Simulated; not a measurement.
# SrHfO3 (P4mm): how G0W0 depends on its starting point

One-shot GW is not self-consistent; how far does the start matter for SrHfO3 (P4mm)?

Calculated with an electronic-structure code; G0W0 on several functionals, plane waves, PAW.

Most raw output is cut from this account.

In doubt: masses and optical values from hybrid runs of this build are listed as unsure (steps 3, 4), which bears on the screening that GW takes from such a start.

## 1. Set-up

It takes space group P4mm (No. 99, tetragonal). Conventional cell: a = 4.138 Å, b = 4.138 Å, c = 4.147 Å, α = 90.00°, β = 90.00°, γ = 90.00°. Nearest to Sr lie 12 O at 2.82 to 3.05 Å. Hf has 6 O at 2.04 to 2.10 Å nearest. O has 2 Hf at 2.07 Å and 4 Sr at 2.82 to 3.05 Å nearest. Nearest to O lie 2 Hf at 2.04 to 2.10 Å and 4 Sr at 2.93 Å. Farther neighbours and most contacts between anions are not listed.

The cell and positions are those that the Materials Project relaxed with its own functionals (PBE, PBE+U or r2SCAN), kept fixed. Spin-orbit coupling is left out unless a step names it.

## 2. G0W0 on LDA

G0W0 replaces the xc potential by the self-energy, built once from these orbitals. Only a window of levels is corrected, while the sums run over the empty bands that the input names. This step takes PAW set soft_1 files.

This step: G0W0 on LDA, plane waves, PAW; PAW set soft_1.

input.yaml

```yaml
crystal:
  lattice:
    - [4.138109, 0.0, 0.0]
    - [0.0, 4.138109, 0.0]
    - [0.0, 0.0, 4.146736]
  atoms:
    - { symbol: Sr, position: [0.5, 0.5, 0.514816] }
    - { symbol: Hf, position: [0.0, 0.0, 0.992819] }
    - { symbol: O, position: [0.5, 0.0, 0.975217] }
    - { symbol: O, position: [0.0, 0.5, 0.975217] }
    - { symbol: O, position: [0.0, 0.0, 0.485932] }
kpoints:
  mp_grid: { grid: [4, 4, 4] }
hamiltonian:
  xc: lda
  pseudopotentials: { kind: paw, paw: { folder: soft_1 }, xc_functional: pbe }
scf:
  occupations: { method: fixed }
gw:
  n_empty_bands: 261
  ecut_chi: 138
  qp_bands: [v2, c2]
  qp_kpoints: band_edges
  screening: { model: contour_deformation }
```

Started as:

```bash
$ dft run input.yaml --threads 3 --pin off --max-ram 92160MiB --backend cuda --events-out ev --progress --plain --runs-dir out --devices 1 --max-vram 13GiB
```

Wall time 22 s (1 × NVIDIA H100 80GB HBM3 (shared by 6 runs) with 3 threads of AMD EPYC 7R13 (Zen 3), shared host); peak memory 1.4 GiB; 23 s of CPU time.

Numbers from this step:

```yaml
bands_summed: 288
rpa_eps_infinity_on_this_mesh_eigenvalues: 4.412, 4.413, 4.413
plane_waves_in_the_screening_matrix: 251
q_points_in_the_mesh: 64
g0w0_gap_on_the_mesh: 5.385 eV
k_of_the_valence_top: -0.5, -0.5, -0.5
k_of_the_conduction_bottom: 0, 0, 0
starting_gap_on_the_mesh: 3.607 eV
z_at_the_valence_top: 0.7513
z_at_the_conduction_bottom: 0.8238
least_direct_g0w0_gap_on_the_computed_points: 5.683 eV
```

The gap on the mesh goes from 3.61 eV to 5.38 eV, a correction of +1.78 eV. Between the two edge states, bare exchange in place of the xc potential would open the gap by 10.68 eV, and correlation takes back 8.90 eV.

## 3. G0W0 on HSE06

The same correction from a different start measures what one shot leaves open.

This step: G0W0 on HSE06, plane waves, PAW; PAW set soft_1.

input.yaml: that of step 2 with these lines changed.

```diff
@@ -14,4 +14,4 @@
 hamiltonian:
-  xc: lda
-  pseudopotentials: { kind: paw, paw: { folder: soft_1 }, xc_functional: pbe }
+  xc: hse06
+  pseudopotentials: { kind: paw, paw: { folder: soft_1 } }
 scf:
```

Run time: 47 s. Hardware: 1 × NVIDIA H100 80GB HBM3 (shared by 6 runs) with 3 threads; peak memory 1.6 GiB; 43 s of CPU time.

This step gave:

```
bands summed                                 : 288
RPA ε∞ on this mesh (eigenvalues)            : 3.426, 3.426, 3.426
plane waves in the screening matrix          : 251
q-points in the mesh                         : 64
G0W0 gap on the mesh                         : 5.987 eV
k of the valence top                         : -0.5, -0.5, -0.5
k of the conduction bottom                   : 0, 0, 0
starting gap on the mesh                     : 5.330 eV
Z at the valence top                         : 0.7892
Z at the conduction bottom                   : 0.8520
least direct G0W0 gap on the computed points : 6.313 eV
```

Against the run with 4×4×4 mesh, 261 empty bands, screening to 138 eV, PAW set soft_1 files on LDA, the gap moves by +0.60 eV, while the start moved by +1.72 eV.

## 4. G0W0 on PBE0

This step: G0W0 on PBE0, plane waves, PAW; PAW set soft_1.

input.yaml: that of step 3 with these lines changed.

```diff
@@ -14,3 +14,3 @@
 hamiltonian:
-  xc: hse06
+  xc: pbe0
   pseudopotentials: { kind: paw, paw: { folder: soft_1 } }
```

Elapsed: 51 s, on 1 × NVIDIA H100 80GB HBM3 (shared by 6 runs) with 3 threads; peak memory 1.7 GiB; 58 s of CPU time.

Numbers from this step:

```yaml
bands_summed: 288
rpa_eps_infinity_on_this_mesh_eigenvalues: 3.261, 3.262, 3.262
plane_waves_in_the_screening_matrix: 251
g0w0_gap_on_the_mesh: 6.206 eV
k_of_the_valence_top: -0.5, -0.5, -0.5
k_of_the_conduction_bottom: 0, 0, 0
starting_gap_on_the_mesh: 6.086 eV
least_direct_g0w0_gap_on_the_computed_points: 6.533 eV
```

Against the run with 4×4×4 mesh, 261 empty bands, screening to 138 eV, PAW set soft_1 files on HSE06, the gap moves by +0.22 eV, while the start moved by +0.76 eV.

## 5. The starts together

All on the 4×4×4 mesh with 261 empty bands and screening to 138 eV. Times are wall times on 1 × NVIDIA H100 80GB HBM3 (shared by 6 runs) with 3 threads of AMD EPYC 7R13 (Zen 3), shared host, good to a factor of about two.

| start | starting gap (eV) | shift (eV) | G0W0 gap (eV) | RPA ε∞ (harmonic mean) | Z (valence, conduction) | time |
| --- | --- | --- | --- | --- | --- | --- |
| LDA | 3.61 | +1.78 | 5.38 | 4.41 | 0.75, 0.82 | 22 s |
| HSE06 | 5.33 | +0.66 | 5.99 | 3.43 | 0.79, 0.85 | 47 s |
| PBE0 | 6.09 | +0.12 | 6.21 | 3.26 | 0.80, 0.86 | 51 s |

How the two edges are built up, in eV (the quasiparticle level is the starting level plus Σx plus Σc less Vxc):

| run | edge | start | Σx | Σc | Vxc | Z | QP |
| --- | --- | --- | --- | --- | --- | --- | --- |
| LDA | valence top | 9.74 | -25.60 | 4.34 | -20.70 | 0.75 | 9.18 |
| LDA | conduction bottom | 13.35 | -9.74 | -4.56 | -15.53 | 0.82 | 14.57 |
| HSE06 | valence top | 9.10 | -25.70 | 3.97 | -21.67 | 0.79 | 9.04 |
| HSE06 | conduction bottom | 14.43 | -9.36 | -4.20 | -14.16 | 0.85 | 15.02 |
| PBE0 | valence top | 8.71 | -25.71 | 3.84 | -22.07 | 0.80 | 8.91 |
| PBE0 | conduction bottom | 14.79 | -9.34 | -4.10 | -13.76 | 0.86 | 15.12 |

For a hybrid start, Vxc holds its share of exact exchange.

## 6. What came out

| Quantity | Value |
| --- | --- |
| G0W0@LDA | 5.38 eV (start 3.61 eV) |
| G0W0@HSE06 | 5.99 eV (start 5.33 eV) |
| G0W0@PBE0 | 6.21 eV (start 6.09 eV) |
| known limits | not at the basis limit; no spin-orbit coupling; coarse k mesh |

The starting gaps span 2.48 eV and the G0W0 gaps 0.82 eV. Between LDA and PBE0, 0.82 eV of the 2.48 eV survives, 33 %. PBE0 screens less than LDA (ε∞ 3.26 against 4.41). Of the 0.82 eV by which its G0W0 gap is higher, the correlation part gives +0.96 eV, and exchange with the one-particle terms, which follow the orbitals, −0.14 eV. The smallest correction, +0.12 eV, is on PBE0, the start nearest to reproducing itself. Bands and cutoff are finite, so the gap is not at the basis limit. The miss can reach some tenths of an eV and take either sign; the mesh is an error of its own. The 4×4×4 mesh is coarse for this cell (its supercell is 17 Å along the shortest edge). The RPA ε∞ on it, from the LDA start, is 4.41; such meshes misread the long-range screening, most where the gap is narrow. The many-body steps are scalar-relativistic: spin-orbit coupling is not in them.

[Paths, hosts, dates, memory and timing lines, banners, echoed tables and standing remarks are left out of the program output.]

[Logs are printed without paths, hosts, clocks, repeated set-up lines and the standing remarks that a program may print on its own settings, such as how far it seeks lower states.]

[Runs of the session that timed out or met a known fault of the program may be left out.]

[Cells called generated may have been cut or substituted from an entry of the Crystallography Open Database or the Materials Project.]

[Hosts, paths, dates, database ids (printed as entryN), source tags and the programs' standing remarks are cut or masked in the printed files.]
